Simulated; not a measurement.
# AcBr3: band edges against volume

Wanted: the band edges of AcBr3 over a range of volumes.

Method: DFT PBEsol, scalar-relativistic, plane waves, PAW.

Most raw output is cut from this account.

The database entry behind the starting cell is an old determination (1948), so it need not match the best structure at ambient conditions.

## Step 1: The structure

The structure is hexagonal, space group P6_3/m (No. 176). The conventional cell has a = 8.070 Å, b = 8.070 Å, c = 4.690 Å, α = 90.00°, β = 90.00°, γ = 120.00°. Ac has 9 Br at 3.20 to 3.22 Å nearest. Nearest to Br lie 3 Ac at 3.20 to 3.22 Å. Farther neighbours and most contacts between anions are not listed.

Coordinates:

```cif
data_structure
_symmetry_space_group_name_H-M 'P 1'
_symmetry_Int_Tables_number 1
_cell_length_a 8.0700
_cell_length_b 8.0700
_cell_length_c 4.6900
_cell_angle_alpha 90.000
_cell_angle_beta 90.000
_cell_angle_gamma 120.000
_cell_volume 264.52
loop_
_atom_site_label
_atom_site_type_symbol
_atom_site_fract_x
_atom_site_fract_y
_atom_site_fract_z
_atom_site_occupancy
Ac1 Ac 0.33333 0.66667 0.25000 1
Ac2 Ac 0.66667 0.33333 0.75000 1
Br3 Br 0.37500 0.29200 0.25000 1
Br4 Br 0.08300 0.37500 0.75000 1
Br5 Br 0.70800 0.08300 0.25000 1
Br6 Br 0.62500 0.70800 0.75000 1
Br7 Br 0.91700 0.62500 0.25000 1
Br8 Br 0.29200 0.91700 0.75000 1
```

## Step 2: The cell as tabulated

The cell keeps its given size, so that the results do not carry the functional's error in volume. The ions relax in it.

File input.yaml:

```yaml
crystal:
  lattice:
    - [8.07, 0.0, 0.0]
    - [-4.035, 6.988825, 0.0]
    - [0.0, 0.0, 4.69]
  atoms:
    - { symbol: Ac, position: [0.333333, 0.666667, 0.25] }
    - { symbol: Ac, position: [0.666667, 0.333333, 0.75] }
    - { symbol: Br, position: [0.375, 0.292, 0.25] }
    - { symbol: Br, position: [0.083, 0.375, 0.75] }
    - { symbol: Br, position: [0.708, 0.083, 0.25] }
    - { symbol: Br, position: [0.625, 0.708, 0.75] }
    - { symbol: Br, position: [0.917, 0.625, 0.25] }
    - { symbol: Br, position: [0.292, 0.917, 0.75] }
kpoints:
  mp_grid: { grid: [3, 3, 6] }
hamiltonian:
  xc: pbesol
scf:
  occupations: { method: gaussian, width: 0.02 }
output:
  forces: true
  stress: true
  eigenvalues: true
  populations: true
relax:
  adjacent_minimum: "off"
  f_tol: 0.001
  max_steps: 60
```

Launch:

```bash
$ dft run input.yaml --threads 4 --pin off --max-ram 9216MiB --backend cpu --events-out ev --progress --plain --runs-dir out
```

Elapsed: 26 s, on 4 threads of Arm Neoverse V1, shared host; peak memory 1.3 GiB; 99 s of CPU time.

Relaxation path:

```
step  energy less that of the first step (eV)  largest force component (eV/Å)
   1                                   0.0000                          0.3205
   2                                  -0.0831                          0.0452
   3                                  -0.0846                          0.0011
   4                                  -0.0846                          0.0011
   5                                  -0.0846                          0.0000
```

Forces are held to the 12 operations that the run works with; a distortion that breaks them can't arise in this run.

The atoms that moved most (Å):

```
atom      dx      dy     dz  length
 Br5  -0.084   0.019  0.000   0.087
 Br8   0.084  -0.019  0.000   0.087
 Br7   0.026  -0.083  0.000   0.087
 Br3   0.059   0.063  0.000   0.087
 Br6  -0.059  -0.063  0.000   0.087
 Br4  -0.026   0.083  0.000   0.087
```

This step gave:

- free energy: -48152.4301 eV
- pressure: -0.4151 GPa
- energy per atom: -6019.0538 eV
- volume per atom: 33.06 Å³/atom
- VBM k: 0, 0, 0
- CBM k: 0, 0, 0
- gap on the ground-state mesh: 4.021 eV
- direct gap on the ground-state mesh: 4.021 eV

The relaxation ends 11 meV an atom lower, with a largest force component of 4.2e-5 eV/Å.

## Step 3: Curvature at the band edges

The curvature is taken from levels at small steps around each extremum, in 13 directions and at two step lengths.

File input.yaml:

```yaml
crystal:
  lattice:
    - [8.0699999951, 0.0, 0.0]
    - [-4.0349999975, 6.9888250043, 0.0]
    - [0.0, 0.0, 4.69]
  atoms:
    - { symbol: Ac, position: [0.3333333333, 0.6666666667, 0.25] }
    - { symbol: Ac, position: [0.6666666667, 0.3333333333, 0.75] }
    - { symbol: Br, position: [0.3868378523, 0.301079686, 0.25] }
    - { symbol: Br, position: [0.0857581664, 0.3868378523, 0.75] }
    - { symbol: Br, position: [0.698920314, 0.0857581664, 0.25] }
    - { symbol: Br, position: [0.6131621477, 0.698920314, 0.75] }
    - { symbol: Br, position: [0.9142418336, 0.6131621477, 0.25] }
    - { symbol: Br, position: [0.301079686, 0.9142418336, 0.75] }
kpoints:
  mp_grid: { grid: [3, 3, 6] }
hamiltonian:
  xc: pbesol
scf:
  occupations: { method: gaussian, width: 0.01 }
  n_extra_bands: 14
output:
  eigenvalues: true
  eigenstates:
    kpoints:
      - [0.0, 0.0, 0.0]
      - [0.010275043, -0.005137522, 0.0]
      - [0.0, 0.008898448, 0.0]
      - [0.0, 0.0, 0.005971493]
      - [0.007265553, 0.002659377, 0.0]
      - [0.007265553, -0.00992493, 0.0]
      - [0.007265553, -0.003632776, 0.004222484]
      - [0.007265553, -0.003632776, -0.004222484]
      [... 151 more points cut here ...]
checkpoint:
  read: start.run
  write: ck
  compress: false
  write_wavefunctions: false
  write_every: 100000
```

The job ended after 66 s (4 threads; peak memory 2.6 GiB).

Numbers from this step:

```yaml
gap: 4.021 eV
least_direct_gap_at_the_extrema: 4.021 eV
```

Principal masses from central differences at 0.008 and 0.03 1/Å; none where several bands meet, where no mass tensor could be fitted or where the gap at the point is too small for a parabola. Band extrema:

| band | point | k1 | k2 | k3 | valleys in the zone | degeneracy | E - E_VBM (eV) | direct gap there (eV) | m1 (m_e) | m2 (m_e) | m3 (m_e) | DOS mass of one valley (m_e) | conductivity mass (m_e) | non-parabolicity (1/eV) |
| --- | --- | --- | --- | --- | --- | --- | --- | --- | --- | --- | --- | --- | --- | --- |
| conduction | Γ | 0 | 0 | 0 | 1 | 1 | 4.021 | 4.021 | 0.741 | 0.741 | 0.842 | 0.773 | 0.772 | - |
| valence | Γ | 0 | 0 | 0 | 1 | 2 | 0 | 4.021 | - | - | - | - | - | - |
| valence | M | 0 | -0.5 | 0 | 3 | 1 | -0.0032 | 4.355 | 1.11 | 1.25 | 3.24 | 1.65 | 1.49 | - |

Cartesian directions of the cell. Directional masses, by row:

| band | point | branch from the edge | offset from the edge (eV) | m along 100 (m_e) | m along 010 (m_e) | m along 001 (m_e) | m along 110 (m_e) | m along 101 (m_e) | m along 011 (m_e) | m along 111 (m_e) |
| --- | --- | --- | --- | --- | --- | --- | --- | --- | --- | --- |
| conduction | Γ | 1 | 0 | 0.741 | 0.741 | 0.842 | 0.741 | 0.788 | 0.788 | 0.772 |
| valence | Γ | 1 | 0 | 5.67 | 5.7 | 1.06 | 5.67 | 1.78 | 1.78 | 2.31 |
| valence | Γ | 2 | 0 | 0.404 | 0.404 | 1.06 | 0.404 | 0.588 | 0.588 | 0.511 |
| valence | Γ | 3 | 0.059 | 1.11 | 1.11 | 0.343 | 1.11 | 0.522 | 0.522 | 0.582 |
| valence | M | 1 | 0 | 1.13 | 3.11 | 1.25 | 1.44 | 1.18 | 1.78 | 1.37 |

Band alignment, in eV, zero at the valence-band maximum:

```
              energy (eV)
conduction Γ         4.02
   valence Γ         0.00
   valence Γ         0.00
   valence Γ        -0.06
   valence M         0.00
```

The refined gap is 4.021 eV, within a few meV of the value on the ground-state mesh. Spin–orbit coupling is left out, and with these heavy atoms it can move the edges and change the masses.

## Step 4: Another volume, V/V0 1.05

The geometry is relaxed under the constraints or the target pressure that the input names.

The next volume of the series.

The cell differs from the one that the last finished run ended in (a 8.070 → 8.202 Å, b 8.070 → 8.202 Å, c 4.690 → 4.767 Å).

File input.yaml:

```yaml
crystal:
  lattice:
    - [8.2023185945, 0.0, 0.0]
    - [-4.1011592972, 7.1034162728, 0.0]
    - [0.0, 0.0, 4.7668989135]
  atoms:
    - { symbol: Ac, position: [0.3333333333, 0.6666666667, 0.25] }
    - { symbol: Ac, position: [0.6666666667, 0.3333333333, 0.75] }
    - { symbol: Br, position: [0.3868378523, 0.301079686, 0.25] }
    - { symbol: Br, position: [0.0857581664, 0.3868378523, 0.75] }
    - { symbol: Br, position: [0.698920314, 0.0857581664, 0.25] }
    - { symbol: Br, position: [0.6131621477, 0.698920314, 0.75] }
    - { symbol: Br, position: [0.9142418336, 0.6131621477, 0.25] }
    - { symbol: Br, position: [0.301079686, 0.9142418336, 0.75] }
kpoints:
  mp_grid: { grid: [3, 3, 6] }
hamiltonian:
  xc: pbesol
scf:
  occupations: { method: gaussian, width: 0.02 }
output:
  forces: true
  stress: true
  eigenvalues: true
  write_density: true
  write_potential: true
  elf: true
  volumetric_format: npy
relax:
  adjacent_minimum: "off"
  f_tol: 0.001
  max_steps: 60
  cell: { stress_tol: 0.02, fix: [volume] }
```

It took 49 s on 4 threads; peak memory 1.4 GiB.

Step by step:

```
step  energy less that of the first step (eV)  largest force component (eV/Å)  pressure (GPa)  volume (Å³)
   1                                   0.0000                          0.1793           -2.27       277.74
   2                                  -0.0377                          0.0116           -1.49       277.74
   3                                  -0.0395                          0.0086           -1.43       277.74
   4                                  -0.0400                          0.0133           -1.47       277.74
   5                                  -0.0401                          0.0014           -1.43       277.74
   6                                  -0.0401                          0.0002           -1.42       277.74
  7*                                  -0.0401                          0.0002           -1.42       277.74
```

Relaxation steps marked * repeat the geometry before them on a plane-wave basis chosen anew for their cell, so energy and pressure can jump there.

The run keeps the 12 symmetry operations that it works with, so distortions that break them were not tested.

```
conventional cell, symmetrised  before  after  change
                         a (Å)   8.202  8.280  +1.0 %
                         b (Å)   8.202  8.280  +1.0 %
                         c (Å)   4.767  4.678  -1.9 %
              volume (Å³/atom)   34.72  34.72  +0.0 %
```

The atoms that moved most (Å, as changes of fractional coordinates times the final cell):

```csv
atom,dx,dy,dz,length
Br6,-0.034,-0.045,0.000,0.057
Br7,0.022,-0.052,0.000,0.057
Br8,0.056,-0.007,0.000,0.057
Br4,-0.022,0.052,0.000,0.057
Br3,0.034,0.045,0.000,0.057
Br5,-0.056,0.007,0.000,0.057
```

Numbers from this step:

| Property | Result |
| --- | --- |
| free energy | -48152.3556 eV |
| pressure | -1.425 GPa |
| energy per atom | -6019.0444 eV |
| volume per atom | 34.72 Å³/atom |
| gap on the ground-state mesh | 4.035 eV |
| direct gap on the ground-state mesh | 4.035 eV |

Electrostatic potential energy in the ab plane at fractional z = 0.250, with atoms of Ac and Br within 0.2 Å of it. With pseudopotentials it is smooth inside the atoms' cores, unlike the true potential.

Ten even steps from '_' (-73 eV) to '@' (12 eV), each cell a mean:
```
@@@@@@@@@@@@@@@@@@@@@@@@@@%%####%%@@@@@@@@@@@@
@@@@@@@@@@@@@@@@@@@@@@@@@@@@@@@@@@@@@@@@@@@@@@
@@@@@@@@@@@@@@@@@@@@%%@@@@@@@@@@@@@@@@@@@@@@@@
@@@@@@@@@@@@@@%%%%####%%@@@@@@@@@@@@@@@@@@@@@@
@@@@@@@@@@@@%%##++++**##%%@@@@@@@@@@@@@@@@@@@@
%%@@@@@@@@%%**::____--##%%@@@@@@@@@@@@@@@@@@%%
**%%@@@@%%**..::++__--##%%@@@@@@@@@@@@@@%%++==
==%%@@@@##==__%%**__++%%@@@@@@@@@@@@@@##--....
++%%@@%%##::__--..--##%%@@@@@@@@@@@@%%==______
##@@@@%%**--__..==##%%@@@@@@@@@@@@@@##::____::
@@@@@@%%##**++**##%%@@@@@@@@@@@@@@@@##--..--##
@@@@@@%%%%%%%%%%@@@@@@@@@@@@@@@@@@@@%%####%%@@
@@@@@@@@@@@@@@@@@@%%%%%%@@@@@@@@@@@@@@@@@@@@@@
@@@@@@@@@@@@@@@@##++--++%%@@@@@@@@@@@@@@@@@@@@
@@@@@@@@@@@@@@##--____==%%@@@@@@@@@@@@@@@@@@@@
@@@@@@@@@@@@%%==______++%%@@@@@@@@@@@@@@@@@@@@
@@@@@@@@@@@@##::____--%%@@@@@@@@@@@@@@@@@@@@@@
@@@@@@@@@@@@##--::==##@@@@@@@@@@@@%%%%@@@@@@@@
@@@@@@@@@@@@%%####%%@@@@@@@@@@##++==**%%@@@@@@
@@@@@@@@@@@@@@@@@@@@@@@@@@@@##--__..==%%@@@@@@
@@@@@@@@@@@@@@@@@@@@@@@@@@%%--____..**@@@@@@@@
@@@@@@@@@@@@@@@@@@@@@@@@@@##::____--%%@@@@@@@@
@@@@@@@@@@@@@@@@@@@@@@@@@@**--::==%%@@@@@@@@@@
```
Columns run along a (8.3 Å; values clipped at the 3rd and 97th percentile), rows up along b (8.3 Å). Atoms in or near the plane, at fractional coordinates: Ac at (0.33, 0.67), Br at (0.39, 0.31), Br at (0.69, 0.09), Br at (0.91, 0.61).

Valence density in the ab plane at fractional z = 0.250, with atoms of Ac and Br within 0.2 Å of it. It is the smooth field of the valence electrons, not physical close to the nuclei.

Ten steps, logarithmic in the rise over the least value, from '0' (0 e/Å³) to '9' (17 e/Å³), each cell a mean:
```
00000000000123332100000
00000000000112221000000
00000000011111100000000
00000001222210000000000
11000013444210000000011
22100135765310000000123
43111368885200000002344
43112489974200000013434
42113588853100000124323
32113566531000000234334
21012343211100001234443
10001222111111001233332
00000011223321101122210
00000012344431100111100
00000023433431000000000
00000134313421000000000
00000134334310011111000
00000234443210122332100
00000133321101234432100
00000112110012343443100
00000001000013431442100
00000000000023433431000
00000000000123444310000
```
Columns run along a (8.3 Å), rows up along b (8.3 Å). Atoms in or near the plane, at fractional coordinates: Ac at (0.33, 0.67), Br at (0.39, 0.31), Br at (0.69, 0.09), Br at (0.91, 0.61).

ELF in the ab plane at fractional z = 0.250, with atoms of Ac and Br within 0.2 Å of it. It is the smooth field of the valence electrons, not physical close to the nuclei.

Ten even steps from '_' (0.00) to '@' (0.90), each cell a mean:
```
____________________..++%%@@@@@@@@%%**::______
____________________..--**%%%%%%##==..________
::..______________......::==++==::__________..
++==::..______::==++++--......__________..--++
%%##++::____--**######**::____________..++##%%
@@%%##::__--####++++####::__________..++%%@@@@
@@@@##::::##**..__::##**..__________++%%@@@@@@
@@@@**::++##--____==##==__________--%%@@##----
@@@@==::**##::..--##**..________..**@@%%::__::
@@##::--####****##**::__________::##@@++__..**
%%==..::**######++::::----::____--%%@@##++##@@
==..__..--++==::::==##%%##++..__--##@@@@@@@@%%
..________....--##@@@@@@%%**::..--**%%%%%%**==
____________==%%@@%%%%@@@@##::__..--====--::__
__________--%%@@##::::%%@@**::____......______
________::**@@%%..__::%%%%++..__..........____
________==%%@@**....**@@**::..::==****++==..__
______::**@@@@%%##%%@@##::..--##%%@@@@%%##--__
______--##@@@@@@@@@@**::..==##@@%%%%@@@@%%==__
______--**%%@@%%%%++::__--##@@**::--@@@@%%==__
______--++****++--..__..**@@##..__--@@@@##--__
______..::::....______==%%@@++__..##@@%%++::__
____________________..++%%@@##**%%@@%%**--____
```
Columns run along a (8.3 Å), rows up along b (8.3 Å). Atoms in or near the plane, at fractional coordinates: Ac at (0.33, 0.67), Br at (0.39, 0.31), Br at (0.69, 0.09), Br at (0.91, 0.61).

The relaxation ends with a largest force component of 1.8e-4 eV/Å.

## Step 5: Bands over the whole zone, V/V0 1.05

A mesh of 6×6×8 points at fixed density shows where the extrema lie and feeds the interpolation.

File input.yaml:

```yaml
crystal:
  lattice:
    - [8.2802550333, 0.0, 0.0]
    - [-4.1401275166, 7.1709112086, 0.0]
    - [0.0, 0.0, 4.6775860328]
  atoms:
    - { symbol: Ac, position: [0.3333333333, 0.6666666667, 0.25] }
    - { symbol: Ac, position: [0.6666666667, 0.3333333333, 0.75] }
    - { symbol: Br, position: [0.3941048838, 0.3074151317, 0.25] }
    - { symbol: Br, position: [0.0866897521, 0.3941048838, 0.75] }
    - { symbol: Br, position: [0.6925848683, 0.0866897521, 0.25] }
    - { symbol: Br, position: [0.6058951162, 0.6925848683, 0.75] }
    - { symbol: Br, position: [0.9133102479, 0.6058951162, 0.25] }
    - { symbol: Br, position: [0.3074151317, 0.9133102479, 0.75] }
kpoints:
  mp_grid: { grid: [3, 3, 6] }
  band_path:
    path:
      - [[0.0, 0.0, 0.0], [0.5, 0.0, 0.0], [0.33333333, 0.33333333, 0.0], [0.0, 0.0, 0.0], [0.0, 0.0, 0.5], [0.5, 0.0, 0.5], [0.33333333, 0.33333333, 0.5], [0.0, 0.0, 0.5]]
      - [[0.5, 0.0, 0.5], [0.5, 0.0, 0.0]]
      - [[0.33333333, 0.33333333, 0.5], [0.33333333, 0.33333333, 0.0]]
    npoints: 8
hamiltonian:
  xc: pbesol
scf:
  occupations: { method: gaussian, width: 0.01 }
  n_extra_bands: 14
output:
  eigenvalues: true
  boltztrap: { nscf_kmesh: [6, 6, 8] }
checkpoint:
  read: start.run
  write: ck
  compress: false
  write_wavefunctions: false
  write_every: 100000
```

It took 40 s on 4 threads; peak memory 1.7 GiB; 2.6 min of CPU time.

Electronic bands along the path, in eV, zero at the Fermi level of the run; v1 is the highest filled band, c1 the lowest empty one:

```
    point     v4     v3     v2     v1    c1    c2    c3    c4
        Γ  -2.43  -2.12  -2.02  -2.02  2.02  2.54  2.54  2.63
  halfway  -2.36  -2.27  -2.27  -2.03  2.19  2.44  2.62  2.95
        M  -2.59  -2.54  -2.29  -1.99  2.31  2.44  2.65  2.88
  halfway  -2.58  -2.49  -2.24  -2.05  2.35  2.44  2.67  2.84
        K  -2.69  -2.38  -2.15  -2.15  2.44  2.44  2.60  2.76
  halfway  -2.48  -2.31  -2.19  -2.06  2.23  2.49  2.56  3.02
        Γ  -2.43  -2.12  -2.02  -2.02  2.02  2.54  2.54  2.63
  halfway  -2.76  -2.52  -2.27  -2.27  2.41  2.62  2.62  3.35
        A  -2.47  -2.47  -2.47  -2.47  3.42  3.42  3.42  3.42
  halfway  -2.49  -2.49  -2.39  -2.39  3.24  3.24  3.41  3.41
        L  -2.45  -2.45  -2.28  -2.28  3.06  3.06  3.41  3.41
  halfway  -2.43  -2.43  -2.29  -2.29  3.13  3.13  3.38  3.38
        H  -2.42  -2.42  -2.30  -2.30  3.20  3.20  3.35  3.35
  halfway  -2.48  -2.48  -2.37  -2.37  3.23  3.23  3.39  3.39
        A  -2.47  -2.47  -2.47  -2.47  3.42  3.42  3.42  3.42
jump to L  -2.45  -2.45  -2.28  -2.28  3.06  3.06  3.41  3.41
  halfway  -2.45  -2.31  -2.28  -2.18  2.62  2.71  2.89  3.23
        M  -2.59  -2.54  -2.29  -1.99  2.31  2.44  2.65  2.88
jump to H  -2.42  -2.42  -2.30  -2.30  3.20  3.20  3.35  3.35
  halfway  -2.52  -2.37  -2.20  -2.20  2.71  2.71  2.88  3.23
        K  -2.69  -2.38  -2.15  -2.15  2.44  2.44  2.60  2.76
```

On this path the gap is indirect, 4.01 eV, with the valence top at M and the conduction bottom at Γ. The least direct gap is 4.03 eV.

## Step 6: Curvature at the band edges, V/V0 1.05

input.yaml, the sections that differ from step 5:

```yaml
kpoints:
  mp_grid: { grid: [3, 3, 6] }
output:
  eigenvalues: true
  eigenstates:
    kpoints:
      - [0.0, 0.0, 0.0]
      - [0.010542748, -0.005271374, 0.0]
      - [0.0, 0.009130288, 0.0]
      - [0.0, 0.0, 0.005955688]
      - [0.007454849, 0.002728664, 0.0]
      - [0.007454849, -0.010183513, 0.0]
      - [0.007454849, -0.003727424, 0.004211307]
      - [0.007454849, -0.003727424, -0.004211307]
      [... 151 more points cut here ...]
# crystal, hamiltonian, scf, checkpoint: as in step 5
```

It took 71 s on 4 threads; peak memory 2.7 GiB; 4.7 min of CPU time.

Principal masses from central differences at 0.008 and 0.03 1/Å; none where several bands meet, where no mass tensor could be fitted or where the gap at the point is too small for a parabola. Band extrema:

```csv
band,point,k1,k2,k3,valleys in the zone,degeneracy,E - E_VBM (eV),direct gap there (eV),m1 (m_e),m2 (m_e),m3 (m_e),DOS mass of one valley (m_e),conductivity mass (m_e),non-parabolicity (1/eV)
conduction,Γ,0,0,0,1,1,4.01,4.035,0.909,0.931,0.931,0.923,0.923,-
valence,M,0,-0.5,0,3,1,0,4.298,1.08,1.39,2.15,1.48,1.42,-
valence,Γ,0,0,0,1,2,-0.0245,4.035,-,-,-,-,-,-
```

At V/V0 = 1.05 the gap is 4.01 eV, from M to Γ, against 4.02 eV (Γ to Γ) at 1.

(Continued in part 2 of 3.)

[Launcher and loader lines and one remark on files are left out of these logs.]

[Logs are printed without paths, hosts, clocks, repeated set-up lines and the standing remarks that a program may print on its own settings, such as how far it seeks lower states.]

[Hosts, paths, dates, database ids (printed as entryN), source tags and the programs' standing remarks are cut or masked in the printed files.]
